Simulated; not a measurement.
# Moment and saturation polarisation of hypothetical Fe₃Cu from the magnetic-valence rule

## Problem

The saturation polarisation of a ferromagnet limits the flux that a core or pole piece can carry. For a new iron-rich compound it is useful to estimate it from composition before any band structure is calculated.

Consider ferromagnetic Fe₃Cu with space group I4/mmm. It is a hypothetical compound from a database of computed structures; iron and copper scarcely mix in equilibrium. The starting structures of one or more of the runs used here came from the Crystallography Open Database and the Materials Project. The Fe₃Cu cell was relaxed by density-functional theory, so its volume may differ from a measured one by a per cent or two.

| quantity | symbol | value | unit | origin |
| --- | --- | --- | --- | --- |
| moment per atom of elemental Co (P6_3/mmc) | M_cal | 1.61 | μB | computed [1] |
| magnetic valence of Co | Z(m,cal) | 1 | – | electron count |
| atoms per formula unit | n | 4 | – | from the formula |
| volume per formula unit | v | 47.26 | Å³ | from the cell |

[1] Computed: unnamed code, PBEsol, k mesh 18×18×10 (22×22×12 for the response sums), smearing 0.15 eV, collinear.

Constants: μ_B = 9.2740×10⁻²⁴ J/T; μ_0 = 1.2566×10⁻⁶ N/A².

1. Derive the mean moment of a strong ferromagnet from its electron count, marking each approximation.
2. Fix the sp contribution on elemental cobalt and find the moment of Fe₃Cu per formula unit.
3. Convert this moment to a saturation polarisation.
4. Compare the moment with a self-consistent calculation and decide what the comparison tests.

## Solution

### From electron count to moment

Let atom i hold Nᵢ↑ majority and Nᵢ↓ minority valence electrons. Its spin moment in units of μB, with the electron g-factor taken as 2, and its electron count are

Mᵢ = Nᵢ↑ − Nᵢ↓

Zᵢ = Nᵢ↑ + Nᵢ↓

The second equation gives Nᵢ↓ = Zᵢ − Nᵢ↑, and therefore

Mᵢ = 2Nᵢ↑ − Zᵢ

Now split the majority electrons into d and sp parts:

Mᵢ = 2N_d↑,ᵢ − Zᵢ + 2N_sp↑,ᵢ = Z_m,ᵢ + 2N_sp↑,ᵢ

where Z_m = 2N_d↑ − Z is the magnetic valence.

The first approximation is strong ferromagnetism: the majority d band of a late transition metal lies wholly below the Fermi level, so N_d↑ = 5. On an early transition-metal neighbour these states would be pushed above the Fermi level, as Friedel argued, and N_d↑ would be 0. Iron and copper both belong to the first case.

The second approximation gives every atom the same N_sp↑. Summing over the n atoms of a formula unit then yields

M = ∑Z_m + n · 2N_sp↑

and division by n gives the mean moment

μ̄ = Z̄_m + 2N_sp↑

Atoms may exchange charge without changing this result, because only the total electron count enters the sum. The separate terms are therefore bookkeeping shares, and the rule predicts only their total.

### Calibration on cobalt and the count for Fe₃Cu

Cobalt has nine valence electrons, so its magnetic valence is 2 × 5 − 9 = 1. Its computed moment fixes the constant:

2N_sp↑ = M_cal − Z_m,cal = 1.61 − 1 = 0.610

The compound's electron counts are as follows.

Valence electrons Z, majority d electrons N_d↑ assumed (5 for late transition metals, 0 for early ones and for sp elements) and magnetic valence Z_m = 2N_d↑ − Z (electron count and model assumption):

| element | per formula unit | Z | N_d↑ | Z_m |
| --- | --- | --- | --- | --- |
| Fe | 3 | 8 | 5 | 2 |
| Cu | 1 | 11 | 5 | −1 |

The sum and mean of the magnetic valences are

∑Z_m = 3 × 2 + 1 × (−1) = 5.00

Z̄_m = 5.00 / 4 = 1.25

The moment per formula unit is

M = 5.00 + 4 × 0.610 = 7.44 μB

and the mean moment per atom is

μ̄ = 7.44 μB / 4 = 1.86 μB

### Saturation polarisation

Magnetisation is magnetic moment per volume. With 1 Å³ = 10⁻³⁰ m³,

μ₀M_s = μ₀MμB / v

μ₀M_s = (1.2566×10⁻⁶ N/A²) × 7.44 × (9.2740×10⁻²⁴ J/T) / (47.26×10⁻³⁰ m³) = 1.83 T

Here M is the number of Bohr magnetons. Since 1 J/T = 1 A m², the units reduce to N/(A m), which is the tesla.

| step | symbol | value | unit |
| --- | --- | --- | --- |
| constant 2N_sp↑ from the calibration metal | 2N_sp↑ | 0.610 | – |
| sum of magnetic valences per formula unit | ΣZ_m | 5.00 | – |
| mean magnetic valence | Z̄_m | 1.25 | – |
| moment per formula unit | M | 7.44 | μB |
| mean moment per atom | μ̄ | 1.86 | μB |
| saturation polarisation | μ_0M_s | 1.83 | T |

### What the comparison tests

The reference is a self-consistent, collinear PBEsol calculation made with a plane-wave program, without spin–orbit coupling. It is not a measurement.

| quantity | by hand | reference | unit | hand value less reference |
| --- | --- | --- | --- | --- |
| moment per formula unit | 7.44 | 7.62 (a) | μB | −0.18 (−2.4 %) |

(a) Full calculation: unnamed code, PBEsol, k mesh 18×18×18, smearing 0.05 eV, collinear, self-consistent, no spin-orbit coupling.

The estimate is low by 0.18 μB. Spread over four atoms, this is a shortfall of about 0.05 μB in the constant 2N_sp↑. The computed moments inside the atomic spheres help to locate it.

Computed moments in the atomic spheres, mean per atom (computed: unnamed code, PBEsol, k mesh 18×18×18, smearing 0.05 eV):

| element | moment (μB) |
| --- | --- |
| Fe | 2.54 |
| Cu | 0.115 |

The rule's formal share for copper is −1 + 0.610 = −0.39 μB, whereas the copper sphere carries a small positive moment. This argues against giving copper the cobalt value of N_sp↑. If copper's d shell is full in both spins and its one sp electron is divided evenly, its 2N_sp↑ is 1 and its share vanishes. That change raises the estimate by about 0.4 μB, which has the right sign but is about twice the size needed. Two contributions offset the excess: the iron sphere moment lies a little below iron's formal share of 2 + 0.610, and the region between the spheres has a net moment of roughly 0.1 μB per formula unit pointing the opposite way. Sphere moments are not complete atomic counts, so this division is indicative only.

The same argument limits what the agreement proves. Treating copper as a non-magnetic diluent, with iron's share left unchanged, would miss by about 0.2 μB on the high side. This comparison therefore cannot distinguish the magnetic-valence count from simple dilution.

The calibration is a second possible cause. An error in the cobalt moment enters M four times, so 0.05 μB there would account for the whole miss. The cobalt run used a smearing of 0.15 eV, against 0.05 eV for Fe₃Cu. If the broader smearing slightly emptied cobalt's majority d states, it would lower the constant and act in the observed direction; this is a conjecture.

At the same cell volume, the polarisation has the same relative error as the moment. The value of 1.83 T is thus a useful screening estimate for the parallel-spin state, a few per cent from the fuller calculation. Orbital moments are absent from both sides and would have to be added before comparison with experiment.

### Range of validity

**Temperature.** The result applies well below the Curie temperature. Spin waves reduce the polarisation on warming, and the spontaneous polarisation vanishes at the Curie point.

**Exchange coupling and compression.** The majority d band must stay full. If compression widens the bands enough to open δ majority d holes per atom, the mean moment falls by 2δ μB at fixed N_sp↑. The material is then a weak ferromagnet, and its moment depends on the detailed density of states. Ordinary body-centred iron is already in this regime: a deep minimum in the minority density of states helps to pin the minority count instead.

**Magnetic order.** The rule assumes parallel moments and cannot show that they are stable. Iron in close-packed surroundings is known for competing magnetic states that depend strongly on volume. If antiparallel or non-collinear order wins, the net moment must come from a comparison of energies.

**Composition.** For a copper fraction x, the mean magnetic valence is 2(1 − x) − x = 2 − 3x. With the cobalt constant, the predicted moment reaches zero near x = 0.9 and then turns negative, which is unphysical for copper. Well before that limit, the picture of iron moments diluted in nearly unpolarised copper is the better starting point.

**Size.** The count describes the bulk. In very thin films and small particles, surface atoms have different sp populations and may order differently, so the cobalt constant no longer suffices.

Measured cost of this study's runs, whether or not they are used above (PBEsol, spin-polarised, cutoff 420 eV), all on 2 threads of Arm Neoverse V1, shared host:

| run | formula | atoms | k-mesh | wall time |
| --- | --- | --- | --- | --- |
| SCF and magnetic anisotropy, from a saved state | Co | 2 | 18×18×10 | 72 s |
| SCF | Fe3Cu | 4 | 18×18×18 | 2.3 min |

Each time is that of one step. Some steps read the files of earlier runs, which need not all be listed here.
